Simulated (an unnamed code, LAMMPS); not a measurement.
## Liquid K2Si2O5 at 1350 K (117 atoms): a reference run and its variants

Density of this cell: 2.06 g/cm³. The cell holds 117 atoms: 26 K, 65 O and 26 Si. Its edges and angles: a = 13.099 Å, b = 13.099 Å, c = 13.099 Å, α = 90.0°, β = 90.0°, γ = 90.0°. 117 atoms (26 K, 65 O, 26 Si) placed at random at 2.18 g/cm³, melted at 4500 K for 20 ps at fixed volume with the Morse and Coulomb pair potential with partial charges (Pedone, Malavasi, Menziani, Cormack and Segre, J. Phys. Chem. B 110, 11780 (2006)). Snapshot at the end of a hold of 20 ps at 1350 K and zero pressure.

Geometry: as built.

Reference run: Kohn-Sham DFT, PBE, PAW (set soft_2), plane waves (unnamed code), cutoff 420 eV, Γ point, fermi-dirac smearing of 0.116 eV.

* r.m.s. force component: 2.186 eV/Å
* pressure: 3.529 GPa
* gap (highest filled to lowest empty level): 0.6684 eV
* SCF cycles: 13
* time: 4 s on 1 × NVIDIA H100 80GB HBM3 with 6 threads of AMD EPYC 7R13 (Zen 3), shared host

**Question.** The same geometry is run again with each of these changes. How far do the results move, and how long does each run take?
- functional HSE06
- functional r2SCAN (500 eV)
- functional LDA
- functional PBE0
- functional PBEsol
- functional B3LYP
- basis.precision = "f64", hamiltonian.xc = "lda" and scf.eigensolver.kind = "davidson"

Each row is set against the plane-wave reference (Kohn-Sham DFT, PBE, PAW (set soft_2), plane waves; r.m.s. force component 2.19 eV/Å). Times are for 1 × NVIDIA H100 80GB HBM3 with 6 threads of AMD EPYC 7R13 (Zen 3), shared host. The reference's time includes grids, which some other runs skip.

| run | Δ force, r.m.s. (meV/Å) | share of r.m.s. force (%) | Δ pressure (GPa) | Δ gap (eV) | cycles | time | host memory (GiB) | planned on the GPU (GiB) |
| --- | --- | --- | --- | --- | --- | --- | --- | --- |
| reference | - | - | - | - | 13 | 4 s | 1.3 | 5.7 |
| functional HSE06 | 218 | 9.96 | -2.69 | 0.860 | 29 | 77 s | 6.3 | 6.9 |
| functional r2SCAN (500 eV) | 177 | 8.10 | -2.79 | 0.237 | 12 | 5.5 s | 1.6 | 6.7 |
| functional LDA | 210 | 9.62 | -4.45 | -0.0492 | 14 | 4.2 s | 1.3 | 5.7 |
| functional PBE0 | 223 | 10.2 | -2.75 | 1.61 | 31 | 70 s | 6.2 | 6.9 |
| functional PBEsol | 73.8 | 3.38 | -1.74 | 0.0197 | 13 | 3.8 s | 1.3 | 5.7 |
| functional B3LYP | 203 | 9.30 | -1.78 | 1.20 | 31 | 75 s | 6.3 | 6.9 |
| basis.precision = "f64", hamiltonian.xc = "lda" and scf.eigensolver.kind = "davidson" | 210 | 9.62 | -4.45 | -0.0492 | 14 | 4.3 s | 1.4 | 5.6 |

Among the changes of functional, dispersion, potentials or spin set against this reference that can be judged, functional PBE0 moves the forces most, by 223 meV/Å r.m.s. (10 %). Left aside, for changing more than the model or being in doubt: basis.precision = "f64", hamiltonian.xc = "lda" and scf.eigensolver.kind = "davidson" (210 meV/Å). The gap changes by +0.86 eV with HSE06. 

[Hosts, paths, dates, database ids (printed as entryN), source tags and the programs' standing remarks are cut or masked in the printed files.]
